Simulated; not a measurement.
# AlAu (Pm-3m): a soft mode frozen in, part 3 of 3

Wanted: the energy along a soft mode of AlAu (Pm-3m) and the structure at the end.

DFT LDA, scalar-relativistic, plane waves, norm-conserving pseudopotentials.

So far. Step 5 (Energy along the mode, all amplitudes (two of the runs …): The lowest of the steps tried is at 0.14 Å, 5.10 meV/atom below the parent; the bottom of the well need not coincide with a step. Step 7 (The new phase in its own primitive cell): The largest force component left is 0.083 meV/Å and the pressure is 0.001 GPa, within the tolerances set. The cell now holds 15.93 Å³/atom. The relaxed cell has a, b, c = 5.082, 2.806, 4.467 Å (conventional setting).

## Step 8: Modes of the new phase, k-mesh 8×14×10

A relaxed structure may still be a saddle point, so its zone-centre modes are computed. No field response is asked, since the mesh shows no gap.

The input, input.yaml:

```yaml
crystal:
  lattice:
    - [5.082316359, 0.0, 0.0]
    - [0.0, 2.8064751983, 0.0]
    - [0.0, 0.0, 4.4673262879]
  atoms:
    - { symbol: Al, position: [0.75, 0.0, 0.7124874685] }
    - { symbol: Al, position: [0.25, 0.0, 0.2875125315] }
    - { symbol: Au, position: [0.25, 0.5, 0.7896463184] }
    - { symbol: Au, position: [0.75, 0.5, 0.2103536816] }
kpoints:
  mp_grid: { grid: [8, 14, 10] }
hamiltonian:
  xc: lda
  pseudopotentials: { kind: nc }
scf:
  occupations: { method: methfessel_paxton, width: 0.15 }
output:
  eigenvalues: true
phonons:
  method: dfpt
```

Started as:

```
dft run input.yaml --threads 4 --pin off --max-ram 7168MiB --backend cpu --events-out ev --progress --plain --runs-dir out
```

What it wrote:

```text
zone centre: on kpoints.mp_grid the ground state, and the responses unless they are solved on pairs of k-points, stand on 240 of the mesh's 1120 k-points, reduced under 4 symmetry operations, with k and −k counted as one. Each operation leaves every solved displacement unchanged or reverses it
[...]
Crystal: 4 atoms, lattice volume = 63.719 Å³
Basis set: ecut = 1034.032677 eV, 4807 PW (Γ), exchange–correlation on 108×60×96 points (8 copies of the dense FFT grid, shifted against one another)
Bands: 27, of which v1, the nominal top of the filled ones, is band 22 counted from 1 (21 counted from 0)
Symmetry: 8 space group operations
k-points: 240 of 1120 (irreducible under 4 space group operations, time reversal used)
[...]
SCF iter   1: F=—  HF=-8163.240153 eV  |F-HF|=—  |Δ(HF+E_count)|=         —  Δρ=1.20e-1  dr2=1.17e1  ethr=3.10e-3  ⟨swp⟩=7.7  Hψ=32862  notcnv=0
[...]
SCF iter  10: F=-8160.260824 eV  HF=-8160.260824 eV  |F-HF|=7.28e-12  |Δ(HF+E_count)|=  5.91e-11  S|Δr|=    0.00e0  Δρ=1.41e-7  dr2=8.95e-12  ethr=1.00e-12  ⟨swp⟩=14.1  Hψ=52595  notcnv=0
SCF 1 converged in 10 iterations: F = -8160.260824 eV  dr2 = 8.95e-12
DFPT response loops at Γ: preconditioner auto → Kerker (q_TF=auto, 2.565 Å⁻¹) (partly filled bands, converged f_vac=0.001); β = 1.00, the filter's whole step (`scf.mixing.beta` (0.50) is not read by the response loops under this deck's `scf.mixing.preconditioner`; to damp them name `kerker` or `kerker_dos`, under which they read `scf.mixing.beta`, and type it under 1.00, their step now; both keys bind the ground state too); Broyden in place of MSR1
SCF converged after 10 iterations
[...]
Free energy (F): -8160.260824 eV
[...]
Internal energy: -8160.260344 eV  (E = F + TS)
E sigma→0 (E₀):  -8160.260704 eV
Entropy (-TS):   -0.000480 eV (-0.120 meV/atom)
Fermi energy:    15.915901 eV
[...]
--- Band table (eV; the first three rows and the last of 240) ---
  k-point 0: bands = [... 18 lower, 11.2222, 11.6283, 12.5317, 13.0683, 15.9132, 17.2582, 18.1126, 20.7327, ... 1 higher]
  k-point 1: bands = [... 18 lower, 11.6200, 11.8130, 11.8148, 13.4407, 16.1706, 17.0278, 17.9097, 21.3283, ... 1 higher]
  k-point 2: bands = [... 18 lower, 11.1769, 11.5969, 12.4820, 13.6091, 15.6668, 17.3767, 17.8891, 22.5108, ... 1 higher]
  k-point 239: bands = [... 18 lower, 12.5574, 12.5574, 13.1084, 13.1084, 16.0152, 16.0152, 17.1599, 17.1599, ... 1 higher]
--- Phonons (Γ-DFPT): 6 representative perturbations + reference, on 240 of 1120 k-points (Σ response iterations 21) ---
  k mesh reduced under 4 symmetry operations, with k and −k counted as one. Each operation leaves every solved displacement unchanged or reverses it
  ASR residual: 1.319e-4 → 0.000e0 eV/Å²; symmetrization residual: 1.092e-5 eV/Å²
  ASR residual per site (eV/Å²): 1.63e-5 1.63e-5 1.32e-4 1.32e-4
  Γ frequencies (cm⁻¹): -48.93 0.00 0.00 0.00 14.47 41.09 54.13 147.87 154.04 167.48 271.41 299.53
  non-analytic LO–TO correction: not included (Born effective charges unavailable; polar crystals: no LO–TO splitting at Γ)
```

Elapsed: 4.2 min, on 4 threads of Arm Neoverse V1, shared host; peak memory 4 GiB.

Numbers from this step:

- sum-rule residual before enforcement: 1.32e-4 eV/Å²
- point group: mmm
- highest optical mode at the zone centre (no LO-TO term): 299.5 cm⁻¹
- lowest optical zone-centre mode: -48.93 cm⁻¹

Patterns of degenerate modes are one choice out of their space. The modes at Γ (shares of kinetic energy by element, %) (negative means imaginary):

```
mode  frequency (cm⁻¹)  symmetry  Al %  Au %
   1             -48.9       B3u    88    12
   2               0.0  acoustic    12    88
   3               0.0  acoustic    12    88
   4               0.0  acoustic    12    88
   5              14.5       B3g     8    92
   6              41.1        Ag     9    91
   7              54.1       B2g    14    86
   8             147.9       B2u    88    12
   9             154.0       B2g    86    14
  10             167.5       B3g    92     8
  11             271.4       B1u    88    12
  12             299.5        Ag    91     9
```

Displacements in mode 1 (-48.9 cm⁻¹), the largest set to 1:
```
Al1  1.00  0.00  0.00
Al2  1.00  0.00  0.00
Au3 -0.14  0.00  0.00
Au4 -0.14  0.00  0.00
```

Displacements in mode 5 (14.5 cm⁻¹), the largest set to 1:
```
Al1  0.00  0.81  0.00
Al2  0.00 -0.81  0.00
Au3  0.00 -1.00  0.00
Au4  0.00  1.00  0.00
```

Before it was imposed, the acoustic sum rule was missed by 1.3e-4 eV/Å². Small misses are needed for a sound result but don't prove that mesh and cutoff are converged. The lowest optical mode is imaginary, 48.9i cm⁻¹, so the energy falls along it.

## Step 9: Outcome

```yaml
unstable_mode_of_the_parent: q = (0, -0.5, -0.5), 47i cm⁻¹
depth_at_the_lowest_point_sampled: 5.10 meV/atom
largest_atomic_shift_at_that_point: 0.14 Å
space_group_reached_within_0p01_a: Pmma
energy_gained_over_the_parent_first_relaxation_on_the_mesh_of_the_frozen_mode: 26.8 meV/atom
volume_per_atom_phase_reached: 15.9 Å³
lowest_optical_zone_centre_mode_phase_reached: -48.9 cm⁻¹
highest_optical_mode_at_the_zone_centre_no_lo_to_term_phase_reached: 300 cm⁻¹
```

What this shows: Along this mode the structure falls into Pmma, 26.8 meV/atom below the parent. At the parent's cell the well is 5.102 meV/atom deep on the steps tried, with its lowest point at a shift of 0.14 Å. Relaxing atoms and cell changes the gain by +21.65 meV/atom against the lowest step (energies at zero smearing). Most of the total comes from this relaxation. The new phase still has an imaginary mode at the zone centre of its cell, so it is a saddle point on the way to a lower structure. Of the 3 patterns followed to their end from this parent, this one ends 2.55 meV/atom above the lowest, P4/nmm. Each path keeps the symmetry of its pattern, so a lower phase may lie along a pattern not tried. With no gap, or one that is small against the smearing, the frequencies hang on the k mesh and the smearing, most of all near Kohn anomalies. Spin-orbit coupling is left out, which can matter for the heavy elements here. A phonon run warned that its eigensolver left some bands unconverged in a pass.

[Logs are printed without paths, hosts, clocks, repeated set-up lines and the standing remarks that a program may print on its own settings, such as how far it seeks lower states.]

[Hosts, paths, dates, database ids (printed as entryN), source tags and the programs' standing remarks are cut or masked in the printed files.]
